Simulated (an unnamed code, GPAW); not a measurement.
# Accuracy in the optics of NiSeS (model structure), part 2 of 2

Settings are changed, step by step, from a base run on NiSeS (model structure). The cell was made here by substitution or stacking, whether or not such a phase is known. The cell is first relaxed with the unnamed code.

GPAW 26.7.0; DFT, RPBE, plane-wave PAW (GPAW data sets), scalar-relativistic, RPA, optical limit.

So far. Step 3 (Ground state): There is a gap, 0.51 eV on this mesh (points off the mesh can give less), so no carriers' term is needed. Step 6 (Broadening, 0.3 eV): The static polarisability goes from 13.3 to 12.7 Å and the strongest peak goes from 1.26 to 1.40 eV.

## 7. Tetrahedron sum (continued)

The runs together. Absorbance of the free sheet against photon energy; read off at these points:

| photon energy (eV) | base run (%) | tetrahedron sum (%) |
| --- | --- | --- |
| 0.00 | 0 | 0 |
| 0.50 | 0.793 | 0.481 |
| 1.00 | 8.63 | 7.39 |
| 1.28 | 10.6 | 10.0 |
| 1.35 | 10.5 | 10.2 |
| 1.50 | 9.55 | 9.59 |
| 2.00 | 7.89 | 7.53 |
| 2.50 | 7.57 | 8.17 |
| 3.00 | 8.32 | 8.90 |
| 3.10 | 8.54 | 9.08 |
| 3.50 | 7.28 | 7.01 |
| 4.00 | 4.99 | 5.42 |
| 4.50 | 4.09 | 4.27 |
| 5.00 | 5.16 | 5.13 |
| 5.12 | 5.26 | 5.29 |
| 5.50 | 4.56 | 4.61 |
| 6.00 | 3.73 | 3.73 |
| 6.50 | 4.85 | 3.71 |
| 7.00 | 7.32 | 5.57 |
| 7.50 | 9.49 | 6.87 |
| 8.00 | 8.62 | 7.96 |
| 8.50 | 6.64 | 6.11 |
| 9.00 | 7.10 | 5.93 |
| 9.50 | 6.91 | 6.75 |
| 10.00 | 7.35 | 7.01 |
| 10.50 | 8.41 | 7.93 |
| 11.00 | 8.45 | 8.26 |
| 11.50 | 9.00 | 8.57 |
| 12.00 | 8.60 | 8.19 |
| 12.50 | 6.81 | 6.43 |
| 13.00 | 5.43 | 5.35 |
| 13.50 | 4.86 | 5.00 |
| 14.00 | 4.80 | 4.99 |
| 14.50 | 5.16 | 5.13 |
| 15.00 | 4.94 | 4.92 |
| 15.50 | 4.81 | 4.74 |
| 16.00 | 4.80 | 4.80 |
| 16.50 | 4.95 | 4.62 |
| 17.00 | 4.42 | 3.96 |
| 17.50 | 3.96 | 3.64 |
| 18.00 | 3.51 | 3.34 |

The static polarisability goes from 13.3 to 11.4 Å and the strongest peak goes from 1.26 to 1.35 eV.

## 8. Scissors of 2 eV

A scissors shift moves all empty bands up rigidly, as a cheap stand-in for the quasiparticle correction.

File df.py:

```python
from gpaw.response.df import DielectricFunction

df = DielectricFunction('full.gpw', frequencies={'type': 'nonlinear', 'domega0': 0.03, 'omega2': 8},
                        ecut=50,
                        eta=0.15,
                        nbands=49,
                        truncation='2D',
                        eshift=2,
                        txt='df.txt')
for direction in ['x']:
    df.get_polarizability(xc='RPA', direction=direction, filename=f'df_{direction}.csv')
```

Run with:

```console
OMP_NUM_THREADS=1 python df.py
```

Numbers of over 12 decimals in the logs are rounded to 6 here.

The log of the run:

```text
Using integrator: PointIntegrator
NonLinearFrequencyDescriptor(from 0.000 to 86.247 eV, 527 points)
Nonperiodic BCs:  [False False  True]
Using integrator: PointIntegrator
NonLinearFrequencyDescriptor(from 0.000 to 86.247 eV, 527 points)
Nonperiodic BCs:  [False False  True]

Calculating chi0 body with:
    Ground state adapter containing:
    Number of spins: 2
    Number of kpoints: 576
    Number of irreducible kpoints: 61
    Number of completely occupied states: 14
    Number of partially occupied states: 14

    Linear response parametrization:
    q_c: [0.0, 0.0, 0.0]
[...]
Calculating chi0 optical extensions with:
    Ground state adapter containing:
    Number of spins: 2
    Number of kpoints: 576
    Number of irreducible kpoints: 61
    Number of completely occupied states: 14
    Number of partially occupied states: 14

    Linear response parametrization:
    Number of frequency points: 527
    Planewave cutoff: 50.0
    Number of bands: 49
    Number of planewaves: 129
    Broadening (eta): 0.15
Integrating chi0 head and wings.

Symmetries of q_c:
    Direct symmetries (Uq -> q): 6
    Indirect symmetries (TUq -> q): 6
In total 12 allowed symmetries.

61 groups of equivalent kpoints. 89.409722% reduction.

Integral kind: spectral function wings
```

This step gave:

* static polarisability along x: 5.951 Å
* strongest absorbance peak: 3.171 eV
* peak absorbance: 24.03 %

The runs together. Table of absorbance of the free sheet by photon energy; read off at these points:

| photon energy (eV) | base run (%) | scissors of 2 eV (%) |
| --- | --- | --- |
| 0.00 | 0 | 0 |
| 0.50 | 0.793 | 0.0220 |
| 1.00 | 8.63 | 0.102 |
| 1.28 | 10.6 | 0.193 |
| 1.50 | 9.55 | 0.307 |
| 2.00 | 7.89 | 0.917 |
| 2.50 | 7.57 | 4.35 |
| 3.00 | 8.32 | 22.1 |
| 3.10 | 8.54 | 23.7 |
| 3.18 | 8.20 | 24.0 |
| 3.50 | 7.28 | 20.1 |
| 4.00 | 4.99 | 15.1 |
| 4.50 | 4.09 | 13.3 |
| 5.00 | 5.16 | 13.5 |
| 5.12 | 5.26 | 13.6 |
| 5.50 | 4.56 | 11.3 |
| 6.00 | 3.73 | 7.57 |
| 6.50 | 4.85 | 6.01 |
| 7.00 | 7.32 | 7.29 |
| 7.50 | 9.49 | 6.33 |
| 8.00 | 8.62 | 5.12 |
| 8.50 | 6.64 | 6.37 |
| 9.00 | 7.10 | 9.33 |
| 9.50 | 6.91 | 11.8 |
| 10.00 | 7.35 | 10.6 |
| 10.50 | 8.41 | 8.15 |
| 11.00 | 8.45 | 8.59 |
| 11.50 | 9.00 | 8.32 |
| 12.00 | 8.60 | 8.77 |
| 12.50 | 6.81 | 9.95 |
| 13.00 | 5.43 | 9.92 |
| 13.50 | 4.86 | 10.5 |
| 14.00 | 4.80 | 9.98 |
| 14.50 | 5.16 | 7.91 |
| 15.00 | 4.94 | 6.31 |
| 15.50 | 4.81 | 5.63 |
| 16.00 | 4.80 | 5.53 |
| 16.50 | 4.95 | 5.92 |
| 17.00 | 4.42 | 5.67 |
| 17.50 | 3.96 | 5.53 |
| 18.00 | 3.51 | 5.50 |

The static polarisability goes from 13.3 to 5.95 Å and the strongest peak goes from 1.26 to 3.17 eV.

## 9. Result

The series side by side:

| no. | run | static polarisability along x (Å) | strongest absorbance peak (eV) |
| --- | --- | --- | --- |
| 1 | dielectric function, RPA | 13.30 | 1.264 |
| 2 | broadening, 0.3 eV | 12.72 | 1.397 |
| 3 | tetrahedron sum | 11.36 | 1.352 |
| 4 | scissors of 2 eV | 5.951 | 3.171 |

## 10. Outcome

| Property | Result |
| --- | --- |
| static polarisability along x | 13.3 Å |
| strongest absorbance peak | 1.26 eV |
| peak absorbance | 10.6 % |

The static polarisability moves most in “scissors of 2 eV” (-55 %), “tetrahedron sum” (-15 %) and “broadening, 0.3 eV” (-4 %). In the base run the highest peak of the absorbance is 10.6 % of normally incident light, at 1.26 eV (E ∥ x, up to 18 eV). Across the runs of step 9 the static polarisability along x runs from 5.95 Å (scissors of 2 eV) to 13.3 Å (dielectric function, RPA). Excitons and phonon-assisted transitions are missing; RPBE gaps are as a rule too small, which pulls the onset down and the polarisability up. The magnetic state comes from one start and need not be the lowest. The sum runs over mesh points, so small or evenly spaced maxima can still be ripples of the mesh. The curves end at 18 eV, about where the summed bands run out. GPAW gives the polarisability directly, with the Coulomb interaction cut off across the sheet. In this version of GPAW the matrix elements of the optical limit are incomplete, which can lower ε − 1 by up to a tenth where first-row anions or d states rule, and shift it by more in d metals.

[Machine, clock and banner lines and Python warnings are left out of the logs.]

[Logs are printed without paths, hosts, clocks, repeated set-up lines and the standing remarks that a program may print on its own settings, such as how far it seeks lower states.]

[Hosts, paths, dates, database ids (printed as entryN), source tags and the programs' standing remarks are cut or masked in the printed files.]
